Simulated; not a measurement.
# As_Si in Si3N4 (P6_3/m), charge +1

Wanted: the geometry of As_Si at charge +1 in Si3N4 (P6_3/m), and the states that it brings. We take a cell of 126 host atoms with 1 Si taken out and 1 As put in.

Program: an electronic-structure code. Level of theory: plane-wave PAW DFT, PBEsol; relaxation and single points of a defect supercell at fixed charge in a uniform background. Results are calculated unless marked as measured.

**1. Set-up**

The cell holds 126 atoms: 53 Si, 72 N and 1 As. Its edges and angles: a = 13.206 Å, b = 13.206 Å, c = 8.731 Å, α = 90.0°, β = 90.0°, γ = 120.0°. It derives from Si3N4 (space group P6_3/m). Nearest the centre at fractional (0.353, 0.473, 0.583): As44 at 0.00 Å, N62 at 1.73 Å, N113 at 1.74 Å, N71 at 1.74 Å, N67 at 1.74 Å, Si86 at 2.91 Å, Si2 at 2.91 Å, Si56 at 3.00 Å. The cell carries charge +1.

Known beforehand: the electronic dielectric constant, (4.29, 4.29, 4.37), and the static one, (8.29, 8.29, 8.25), from a response run on this crystal (DFPT, PBEsol) at that run's own cell.

The cell's shortest repeat is 8.7 Å.

**2. Geometry, PBEsol**

Each atom starts 0.05 Å or so off its site in a random direction: a symmetric start keeps its symmetry, and would miss off-centre moves and Jahn–Teller distortions. Forces are taken at one point at (¼, ¼, ¼). The cell holds 1 electron fewer than the neutral one, with a uniform background that keeps it neutral on the whole.

Contents of qp1.relax/input.yaml:

```yaml
crystal:
  lattice:
    - [11.43668588, 6.60297367, 0.0]
    - [-11.43668588, 6.60297367, 0.0]
    - [0.0, 0.0, 8.73076733]
  atoms:
    - { symbol: Si, position: [0.01950046, 0.80655545, 0.25] }
    - { symbol: Si, position: [0.3528338, 0.47322211, 0.25] }
    - { symbol: Si, position: [0.68616713, 0.13988878, 0.25] }
    - { symbol: Si, position: [0.21294502, 0.01950046, 0.08333333] }
    - { symbol: Si, position: [0.54627835, 0.68616713, 0.08333333] }
    - { symbol: Si, position: [0.87961168, 0.3528338, 0.08333333] }
    - { symbol: Si, position: [0.13988878, 0.45372165, 0.08333333] }
    - { symbol: Si, position: [0.47322211, 0.12038832, 0.08333333] }
    - { symbol: Si, position: [0.80655545, 0.78705498, 0.08333333] }
    - { symbol: Si, position: [0.19344455, 0.21294502, 0.25] }
    - { symbol: Si, position: [0.52677789, 0.87961168, 0.25] }
    - { symbol: Si, position: [0.86011122, 0.54627835, 0.25] }
    - { symbol: Si, position: [0.12038832, 0.6471662, 0.25] }
    - { symbol: Si, position: [0.45372165, 0.31383287, 0.25] }
    - { symbol: Si, position: [0.78705498, 0.98049954, 0.25] }
    - { symbol: Si, position: [0.31383287, 0.86011122, 0.08333333] }
    - { symbol: Si, position: [0.6471662, 0.52677789, 0.08333333] }
    - { symbol: Si, position: [0.98049954, 0.19344455, 0.08333333] }
    - { symbol: "N", position: [0.0, 0.66666667, 0.25] }
    - { symbol: "N", position: [0.33333333, 0.33333333, 0.25] }
    - { symbol: "N", position: [0.66666667, 0.0, 0.25] }
    - { symbol: "N", position: [0.0, 0.33333333, 0.08333333] }
    - { symbol: "N", position: [0.33333333, 0.0, 0.08333333] }
    - { symbol: "N", position: [0.66666667, 0.66666667, 0.08333333] }
    - { symbol: "N", position: [0.21345843, 0.45653274, 0.25] }
    - { symbol: "N", position: [0.54679176, 0.12319941, 0.25] }
    - { symbol: "N", position: [0.8801251, 0.78986608, 0.25] }
    - { symbol: "N", position: [0.09025902, 0.8801251, 0.08333333] }
    - { symbol: "N", position: [0.42359235, 0.54679176, 0.08333333] }
    - { symbol: "N", position: [0.75692569, 0.21345843, 0.08333333] }
    - { symbol: "N", position: [0.12319941, 0.57640765, 0.08333333] }
    - { symbol: "N", position: [0.45653274, 0.24307431, 0.08333333] }
    - { symbol: "N", position: [0.78986608, 0.90974098, 0.08333333] }
    - { symbol: "N", position: [0.21013392, 0.09025902, 0.25] }
    - { symbol: "N", position: [0.54346726, 0.75692569, 0.25] }
    - { symbol: "N", position: [0.87680059, 0.42359235, 0.25] }
    - { symbol: "N", position: [0.1198749, 0.21013392, 0.08333333] }
    - { symbol: "N", position: [0.45320824, 0.87680059, 0.08333333] }
    - { symbol: "N", position: [0.78654157, 0.54346726, 0.08333333] }
    - { symbol: "N", position: [0.24307431, 0.78654157, 0.25] }
    - { symbol: "N", position: [0.57640765, 0.45320824, 0.25] }
    - { symbol: "N", position: [0.90974098, 0.1198749, 0.25] }
    - { symbol: Si, position: [0.01950046, 0.80655545, 0.58333333] }
    - { symbol: As, position: [0.3528338, 0.47322211, 0.58333333] }
    - { symbol: Si, position: [0.68616713, 0.13988878, 0.58333333] }
    - { symbol: Si, position: [0.21294502, 0.01950046, 0.41666667] }
    - { symbol: Si, position: [0.54627835, 0.68616713, 0.41666667] }
    - { symbol: Si, position: [0.87961168, 0.3528338, 0.41666667] }
    - { symbol: Si, position: [0.13988878, 0.45372165, 0.41666667] }
    - { symbol: Si, position: [0.47322211, 0.12038832, 0.41666667] }
    - { symbol: Si, position: [0.80655545, 0.78705498, 0.41666667] }
    - { symbol: Si, position: [0.19344455, 0.21294502, 0.58333333] }
    - { symbol: Si, position: [0.52677789, 0.87961168, 0.58333333] }
    - { symbol: Si, position: [0.86011122, 0.54627835, 0.58333333] }
    - { symbol: Si, position: [0.12038832, 0.6471662, 0.58333333] }
    - { symbol: Si, position: [0.45372165, 0.31383287, 0.58333333] }
    - { symbol: Si, position: [0.78705498, 0.98049954, 0.58333333] }
    - { symbol: Si, position: [0.31383287, 0.86011122, 0.41666667] }
    - { symbol: Si, position: [0.6471662, 0.52677789, 0.41666667] }
    - { symbol: Si, position: [0.98049954, 0.19344455, 0.41666667] }
    - { symbol: "N", position: [0.0, 0.66666667, 0.58333333] }
    - { symbol: "N", position: [0.33333333, 0.33333333, 0.58333333] }
    - { symbol: "N", position: [0.66666667, 0.0, 0.58333333] }
    - { symbol: "N", position: [0.0, 0.33333333, 0.41666667] }
    - { symbol: "N", position: [0.33333333, 0.0, 0.41666667] }
    - { symbol: "N", position: [0.66666667, 0.66666667, 0.41666667] }
    - { symbol: "N", position: [0.21345843, 0.45653274, 0.58333333] }
    - { symbol: "N", position: [0.54679176, 0.12319941, 0.58333333] }
    - { symbol: "N", position: [0.8801251, 0.78986608, 0.58333333] }
    - { symbol: "N", position: [0.09025902, 0.8801251, 0.41666667] }
    - { symbol: "N", position: [0.42359235, 0.54679176, 0.41666667] }
    - { symbol: "N", position: [0.75692569, 0.21345843, 0.41666667] }
    - { symbol: "N", position: [0.12319941, 0.57640765, 0.41666667] }
    - { symbol: "N", position: [0.45653274, 0.24307431, 0.41666667] }
    - { symbol: "N", position: [0.78986608, 0.90974098, 0.41666667] }
    - { symbol: "N", position: [0.21013392, 0.09025902, 0.58333333] }
    - { symbol: "N", position: [0.54346726, 0.75692569, 0.58333333] }
    - { symbol: "N", position: [0.87680059, 0.42359235, 0.58333333] }
    - { symbol: "N", position: [0.1198749, 0.21013392, 0.41666667] }
    - { symbol: "N", position: [0.45320824, 0.87680059, 0.41666667] }
    - { symbol: "N", position: [0.78654157, 0.54346726, 0.41666667] }
    - { symbol: "N", position: [0.24307431, 0.78654157, 0.58333333] }
    - { symbol: "N", position: [0.57640765, 0.45320824, 0.58333333] }
    - { symbol: "N", position: [0.90974098, 0.1198749, 0.58333333] }
    - { symbol: Si, position: [0.01950046, 0.80655545, 0.91666667] }
    - { symbol: Si, position: [0.3528338, 0.47322211, 0.91666667] }
    - { symbol: Si, position: [0.68616713, 0.13988878, 0.91666667] }
    - { symbol: Si, position: [0.21294502, 0.01950046, 0.75] }
    - { symbol: Si, position: [0.54627835, 0.68616713, 0.75] }
    - { symbol: Si, position: [0.87961168, 0.3528338, 0.75] }
    - { symbol: Si, position: [0.13988878, 0.45372165, 0.75] }
    - { symbol: Si, position: [0.47322211, 0.12038832, 0.75] }
    - { symbol: Si, position: [0.80655545, 0.78705498, 0.75] }
    - { symbol: Si, position: [0.19344455, 0.21294502, 0.91666667] }
    - { symbol: Si, position: [0.52677789, 0.87961168, 0.91666667] }
    - { symbol: Si, position: [0.86011122, 0.54627835, 0.91666667] }
    - { symbol: Si, position: [0.12038832, 0.6471662, 0.91666667] }
    - { symbol: Si, position: [0.45372165, 0.31383287, 0.91666667] }
    - { symbol: Si, position: [0.78705498, 0.98049954, 0.91666667] }
    - { symbol: Si, position: [0.31383287, 0.86011122, 0.75] }
    - { symbol: Si, position: [0.6471662, 0.52677789, 0.75] }
    - { symbol: Si, position: [0.98049954, 0.19344455, 0.75] }
    - { symbol: "N", position: [0.0, 0.66666667, 0.91666667] }
    - { symbol: "N", position: [0.33333333, 0.33333333, 0.91666667] }
    - { symbol: "N", position: [0.66666667, 0.0, 0.91666667] }
    - { symbol: "N", position: [0.0, 0.33333333, 0.75] }
    - { symbol: "N", position: [0.33333333, 0.0, 0.75] }
    - { symbol: "N", position: [0.66666667, 0.66666667, 0.75] }
    - { symbol: "N", position: [0.21345843, 0.45653274, 0.91666667] }
    - { symbol: "N", position: [0.54679176, 0.12319941, 0.91666667] }
    - { symbol: "N", position: [0.8801251, 0.78986608, 0.91666667] }
    - { symbol: "N", position: [0.09025902, 0.8801251, 0.75] }
    - { symbol: "N", position: [0.42359235, 0.54679176, 0.75] }
    - { symbol: "N", position: [0.75692569, 0.21345843, 0.75] }
    - { symbol: "N", position: [0.12319941, 0.57640765, 0.75] }
    - { symbol: "N", position: [0.45653274, 0.24307431, 0.75] }
    - { symbol: "N", position: [0.78986608, 0.90974098, 0.75] }
    - { symbol: "N", position: [0.21013392, 0.09025902, 0.91666667] }
    - { symbol: "N", position: [0.54346726, 0.75692569, 0.91666667] }
    - { symbol: "N", position: [0.87680059, 0.42359235, 0.91666667] }
    - { symbol: "N", position: [0.1198749, 0.21013392, 0.75] }
    - { symbol: "N", position: [0.45320824, 0.87680059, 0.75] }
    - { symbol: "N", position: [0.78654157, 0.54346726, 0.75] }
    - { symbol: "N", position: [0.24307431, 0.78654157, 0.91666667] }
    - { symbol: "N", position: [0.57640765, 0.45320824, 0.91666667] }
    - { symbol: "N", position: [0.90974098, 0.1198749, 0.91666667] }
  host:
    repeats: [1, 1, 3]
    atoms:
      - { symbol: Si, position: [0.01950046, 0.80655545, 0.75] }
      - { symbol: Si, position: [0.3528338, 0.47322211, 0.75] }
      # ... 40 more atoms of the perfect host
total_charge: 1
basis:
  ecutwfc: 420
  xc_grid: 2
hamiltonian:
  xc: pbesol
  pseudopotentials: { kind: paw, paw: { folder: soft_1 }, xc_functional: pbe }
kpoints:
  mp_grid: { grid: [1, 1, 1], shift: [0.25, 0.25, 0.25] }
scf:
  occupations: { method: fixed }
  max_iter: 80
output:
  forces: true
  charged_corrections:
    epsilon: [4.29, 4.29, 4.37]
    static_epsilon: [8.29, 8.29, 8.25]
    defect_position: [0.352834, 0.473222, 0.583333]
relax:
  f_tol: 0.02
  max_steps: 80
  random_displacement: { amplitude: 0.05, seed: 1199 }
checkpoint:
  write: "../qp1.relax.run"
  compress: false
  write_wavefunctions: true
  write_every: 100000
```

On the command line:

```sh
$ dft run input.yaml --threads 4 --pin off --max-ram 15073MiB --backend cpu --events-out ev --progress --plain --runs-dir out
```

Numbers of over 12 decimals in the logs are rounded to 6 here.

The log of the run:

```text
[... repeated set-up lines and file paths are left out, and long positions are rounded to six places ...]
Engine: dft, aarch64-unknown-linux-gnu
Pseudopotentials: kind: paw
Pseudopotential: Si, paw, valence charge 4, recommended cutoff 420 eV (normal), soft_1/Si.paw
Pseudopotential: N, paw, valence charge 5, recommended cutoff 420 eV (normal), soft_1/N.paw
Pseudopotential: As, paw, valence charge 15, recommended cutoff 420 eV (normal), soft_1/As.paw
Functional definition: PBEsol
  exchange = pbesol_x
  correlation = pbesol_c
Crystal: 126 atoms, lattice volume = 1318.628 Å³
Basis set: ecut = 420 eV, 25805 PW (Γ), exchange–correlation on 180×180×120 points (8 copies of the dense FFT grid, shifted against one another)
Bands: 419, of which v1, the nominal top of the filled ones, is band 293 counted from 1 (292 counted from 0)
Symmetry: 1 space group operations
k-points: 1
Non-local potential: Si, projectors of the file, l = 0: 2, l = 1: 2, l = 2: 1
Non-local potential: N, projectors of the file, l = 0: 2, l = 1: 2, l = 2: 1
Non-local potential: As, projectors of the file, l = 0: 2, l = 1: 2, l = 2: 3, l = 3: 1
PAW form: soft (Blöchl's): semilocal exchange-correlation on the pseudo side does not see the compensation charge
PAW frozen core: Si, regenerated for the run's functional, and the local potential with it (the file was generated under x = pbe(κ = 0.804, μ = 0.219515), c = pbe(β = 0.066725))
PAW frozen core: N, regenerated for the run's functional, and the local potential with it (the file was generated under x = pbe(κ = 0.804, μ = 0.219515), c = pbe(β = 0.066725))
PAW frozen core: As, regenerated for the run's functional, and the local potential with it (the file was generated under x = pbe(κ = 0.804, μ = 0.219515), c = pbe(β = 0.066725))
PAW one-centre angular grid: Si, 110 points (default); XC on 64 Gauss nodes
PAW one-centre angular grid: N, 110 points (default); XC on 64 Gauss nodes
PAW one-centre angular grid: As, 590 points (default); XC on 64 Gauss nodes
Initial density: superposition of atomic densities (chi_scale 0.1, normalization cell, long waves kept (reshape's long-wave potential 0.10 eV rms))
Initial wavefunctions: pseudopotential atomic-orbital guess
Functional: x = pbesol(κ = 0.804, μ = 0.123457), c = pbesol(β = 0.046)
SCF iter   1: F=—  HF=-65254.481654 eV  |F-HF|=—  |Δ(HF+E_count)|=         —  Δρ=1.50e-1  dr2=3.11e2  ethr=3.10e-3  ⟨swp⟩=7.0  Hψ=1658  notcnv=0  defer=123
preconditioner: auto → Resta (q_TF=auto, 2.383 Å⁻¹)  ε∞=3.5  [insulator: Δε(μ)=5.462 eV  Ē_g=15.401 eV  n_scr=282 (ndim 8)  ℏωp=24.5 eV  f_vac=0.011  ε∞_Penn≈3.5]
SCF iter   2: F=—  HF=-65159.734073 eV  |F-HF|=—  |Δ(HF+E_count)|=    9.47e1  Δρ=4.87e-2  dr2=1.80e1  ethr=3.10e-3  ⟨swp⟩=4.0  Hψ=941  notcnv=0  defer=124
SCF iter   3: F=—  HF=-65156.310349 eV  |F-HF|=—  |Δ(HF+E_count)|=    3.42e0  Δρ=2.38e-2  dr2=4.16e0  ethr=3.08e-3  ⟨swp⟩=2.0  Hψ=428  notcnv=0  defer=124
SCF iter   4: F=—  HF=-65155.688385 eV  |F-HF|=—  |Δ(HF+E_count)|=   6.22e-1  Δρ=2.54e-3  dr2=9.46e-2  ethr=7.11e-4  ⟨swp⟩=4.0  Hψ=594  notcnv=0  defer=124
SCF iter   5: F=—  HF=-65155.705857 eV  |F-HF|=—  |Δ(HF+E_count)|=   1.75e-2  Δρ=1.24e-3  dr2=2.40e-2  ethr=1.61e-5  ⟨swp⟩=4.0  Hψ=597  notcnv=0  defer=124
SCF iter   6: F=—  HF=-65155.718289 eV  |F-HF|=—  |Δ(HF+E_count)|=   1.24e-2  Δρ=3.54e-4  dr2=2.43e-3  ethr=4.09e-6  ⟨swp⟩=3.0  Hψ=595  notcnv=0  defer=124
SCF iter   7: F=—  HF=-65155.720018 eV  |F-HF|=—  |Δ(HF+E_count)|=   1.73e-3  Δρ=1.76e-4  dr2=5.19e-4  ethr=4.15e-7  ⟨swp⟩=2.0  Hψ=714  notcnv=0  defer=124
SCF iter   8: F=—  HF=-65155.720508 eV  |F-HF|=—  |Δ(HF+E_count)|=   4.90e-4  Δρ=5.24e-5  dr2=5.16e-5  ethr=8.86e-8  ⟨swp⟩=2.0  Hψ=591  notcnv=0  defer=124
SCF iter   9: F=—  HF=-65155.720611 eV  |F-HF|=—  |Δ(HF+E_count)|=   1.03e-4  Δρ=2.00e-5  dr2=5.39e-6  ethr=1.71e-9  ⟨swp⟩=4.0  Hψ=1297  notcnv=0
SCF iter  10: F=-65155.720614 eV  HF=-65155.720615 eV  |F-HF|=5.57e-7  |Δ(HF+E_count)|=   3.90e-6  Δρ=1.02e-5  dr2=1.29e-6  ethr=9.20e-10  ⟨swp⟩=2.0  Hψ=1302  notcnv=0
SCF 1 converged in 10 iterations: F = -65155.720614 eV  dr2 = 1.29e-6
  greatest PAW one-centre occupation: 1.000 electrons in one spin orbital (limit 2), on the As atom at site 43 (counted from 0), in its partial waves of l = 2
relax step   1: F+E_penalty+E_count = -65155.72061418 eV  Δ(F+E_penalty+E_count) = +0.000e0 eV  max|allowed force component| = 3.446e0 eV/Å  Δτ_max = 0.0000 Å  (10 SCF iters, dr2 threshold 1.00e-5 eV, accepted)
[... the SCF cycles and remarks between the steps are left out from here to the last step ...]
relax step   2: F+E_penalty+E_count = -65159.00423694 eV  Δ(F+E_penalty+E_count) = -3.284e0 eV  max|allowed force component| = 1.898e0 eV/Å  Δτ_max = 0.0505 Å  (5 SCF iters, dr2 threshold 1.00e-4 eV, accepted)
relax step   3: F+E_penalty+E_count = -65160.87049204 eV  Δ(F+E_penalty+E_count) = -1.866e0 eV  max|allowed force component| = 2.149e-1 eV/Å  Δτ_max = 0.0514 Å  (6 SCF iters, dr2 threshold 1.00e-4 eV, accepted)
relax step   4: F+E_penalty+E_count = -65160.87640200 eV  Δ(F+E_penalty+E_count) = -5.910e-3 eV  max|allowed force component| = 7.233e-2 eV/Å  Δτ_max = 0.0111 Å  (5 SCF iters, dr2 threshold 2.89e-6 eV, accepted)
SCF iter   1: F=—  HF=-65160.878550 eV  |F-HF|=—  |Δ(HF+E_count)|=         —  Δρ=3.16e-4  dr2=1.46e-3  ethr=1.98e-6  ⟨swp⟩=5.0  Hψ=800  notcnv=0  defer=124
SCF iter   2: F=—  HF=-65160.878202 eV  |F-HF|=—  |Δ(HF+E_count)|=   3.48e-4  Δρ=1.69e-4  dr2=3.80e-4  ethr=2.50e-7  ⟨swp⟩=1.0  Hψ=427  notcnv=0  defer=124
SCF iter   3: F=—  HF=-65160.878059 eV  |F-HF|=—  |Δ(HF+E_count)|=   1.43e-4  Δρ=3.38e-5  dr2=1.22e-5  ethr=6.48e-8  ⟨swp⟩=2.0  Hψ=591  notcnv=0  defer=122
SCF iter   4: F=—  HF=-65160.877330 eV  |F-HF|=—  |Δ(HF+E_count)|=   7.29e-4  Δρ=1.33e-5  dr2=2.53e-6  ethr=2.07e-9  ⟨swp⟩=2.0  Hψ=591  notcnv=0  defer=121
SCF iter   5: F=—  HF=-65160.877329 eV  |F-HF|=—  |Δ(HF+E_count)|=   2.91e-7  Δρ=4.96e-6  dr2=4.31e-7  ethr=4.31e-10  ⟨swp⟩=2.0  Hψ=585  notcnv=0  defer=121
SCF iter   6: F=-65160.877329 eV  HF=-65160.877329 eV  |F-HF|=2.42e-8  |Δ(HF+E_count)|=   3.44e-8  Δρ=2.07e-6  dr2=7.02e-8  ethr=1.71e-11  ⟨swp⟩=4.0  Hψ=1297  notcnv=0
SCF 5 converged in 6 iterations: F = -65160.877329 eV  dr2 = 7.02e-8
relax step   5: F+E_penalty+E_count = -65160.87732940 eV  Δ(F+E_penalty+E_count) = -9.274e-4 eV  max|allowed force component| = 1.606e-2 eV/Å  Δτ_max = 0.0052 Å  (6 SCF iters, accepted)
NSCF: frozen V_eff on 1 k-points
the band table was solved once a step of the walk had ended and its energy, with any forces and stress, was formed, with the checks that follow a solve (2196 applications of the Hamiltonian). They found nothing against the state; [...]
SCF converged after 6 iterations
Free energy (F): -65160.877329 eV
Harris-Foulkes:  -65160.877329 eV  (|F-HF|=2.42e-8)
Internal energy: -65160.877329 eV  (E = F + TS)
E sigma→0 (E₀):  -65160.877329 eV
Fermi energy:    7.987454 eV
--- Per-component energies (eV) ---
  E_band       = 210.228070
  E_kinetic    = 11989.636934
  E_local      = -21202.387996  (includes V_loc(G=0)·N_el)
  E_nonlocal   = 3259.764404
  E_hartree    = 8010.616400
  E_xc         = -7376.811245
  E_vxc        = -8143.220328  (∫ρ·V_xc dr)
  E_paw        = -37271.326543  (= ΣΔE_a)
  E_vpaw       = -1714.861138  (= ΣTr[D̂ρ^β])
  E_aug_tail   = 0.064517  (compensation charges beyond the density's cutoff)
  E_ewald      = -22575.096063
  E_core_change = 4.662262  (= ΣΔE_core)
  E_smearing   = -0.000000  (= −TS)
  E_closure    = -0.000000  (closes the sum)
  E_deformation_potential = 16.334744  (in the stress; not in F)
  Σ components = -65160.877329   (vs F -65160.877329, Δ=0.00e0)
--- Forces (eV/Å), atoms counted from 1 ---
  atom   1  Si    -0.00265197     0.00898745    -0.00008575
  atom   2  Si     0.00272433    -0.00058320     0.00335082
  [... 41 atoms left out ...]
  atom  44  As     0.00595633     0.01605488     0.00034793
  [... 2 atoms left out ...]
  atom  47  Si     0.00368242    -0.00776781     0.00302634
  [... 4 atoms left out ...]
  atom  52  Si     0.00258856    -0.00862007     0.00057170
  [... 3 atoms left out ...]
  atom  56  Si     0.00459325    -0.00771718     0.00007256
  [... 5 atoms left out ...]
  atom  62  N     -0.00222377    -0.00163541     0.00068466
  [... 4 atoms left out ...]
  atom  67  N     -0.00323386     0.00678301    -0.00106148
  [... 3 atoms left out ...]
  atom  71  N     -0.00214436     0.00115291    -0.00683527
  [... 14 atoms left out ...]
  atom  86  Si     0.00365628    -0.00022989    -0.00230660
  [... 26 atoms left out ...]
  atom 113  N     -0.00308804     0.00151836     0.00760980
  [... 13 atoms left out ...]
  max |Σ_I F_I| component: 1.07e-4 eV/Å
--- Charged-cell corrections in eV (Makov–Payne, q = +1.000 e, ε = [8.290, 8.290, 8.250]) ---
  F (periodic)     = -65160.877329  (uncorrected; the corrections below are reported, never added to it)
  E_corr1          = +0.218289  (monopole, q²α_M/2ε̄L, of the cell on which ε is isotropic)
  F Makov-Payne    = -65160.659040  (F + E_corr1; no measured alignment; for a localised charge, not one spread in a band: unchecked)
  no potential alignment in this run, which stands beside a crystal: run the host's input off dft write-host-input, and read the two finished runs by dft place-levels (neither reads a slab, a wire or a sheet, whose cell leaves a vacuum)
--- Band table (eV) ---
  k-point 0: bands = ["-29.4128", "-29.4088", "-29.3771", "-29.3419", [... 411 left out ...] "17.2081", "17.2227", "17.2382", "17.2630"]
--- Relaxed structure (5 steps of the walk, 5 accepted, 0 SCFs on fresh bases) ---
  F+E_penalty+E_count = -65160.87732940 eV   max|allowed force component| = 1.606e-2 eV/Å
  atoms:
    - { symbol: Si, position: [0.019718, 0.806511, 0.250106] }
    - { symbol: Si, position: [0.351725, 0.472024, 0.246868] }
    [... 41 atoms left out ...]
    - { symbol: As, position: [0.353914, 0.473159, 0.583561] }
    [... 2 atoms left out ...]
    - { symbol: Si, position: [0.550946, 0.690974, 0.416439] }
    [... 4 atoms left out ...]
    - { symbol: Si, position: [0.189393, 0.208707, 0.583584] }
    [... 3 atoms left out ...]
    - { symbol: Si, position: [0.457144, 0.312863, 0.583577] }
    [... 5 atoms left out ...]
    - { symbol: N, position: [0.332787, 0.329191, 0.583588] }
    [... 4 atoms left out ...]
    - { symbol: N, position: [0.210542, 0.454967, 0.583555] }
    [... 3 atoms left out ...]
    - { symbol: N, position: [0.425349, 0.549590, 0.412858] }
    [... 14 atoms left out ...]
    - { symbol: Si, position: [0.351727, 0.472020, 0.920249] }
    [... 26 atoms left out ...]
    - { symbol: N, position: [0.425372, 0.549573, 0.754260] }
    [... 13 atoms left out ...]
```

Run time: 2.8 min. Hardware: 4 threads of Arm Neoverse V1, shared host; peak memory 3.1 GiB.

[end of part 1 of 2]

[Logs are printed without paths, hosts, clocks, repeated set-up lines and the standing remarks that a program may print on its own settings, such as how far it seeks lower states.]

[Hosts, paths, dates, database ids (printed as entryN), source tags and the programs' standing remarks are cut or masked in the printed files.]

[A defect's name tells the site on which it was built; relaxed atoms can leave that site.]

[For some hosts the program warned that the k-mesh of the response run may be too coarse for force constants and the static dielectric constant; such warnings are not shown here.]
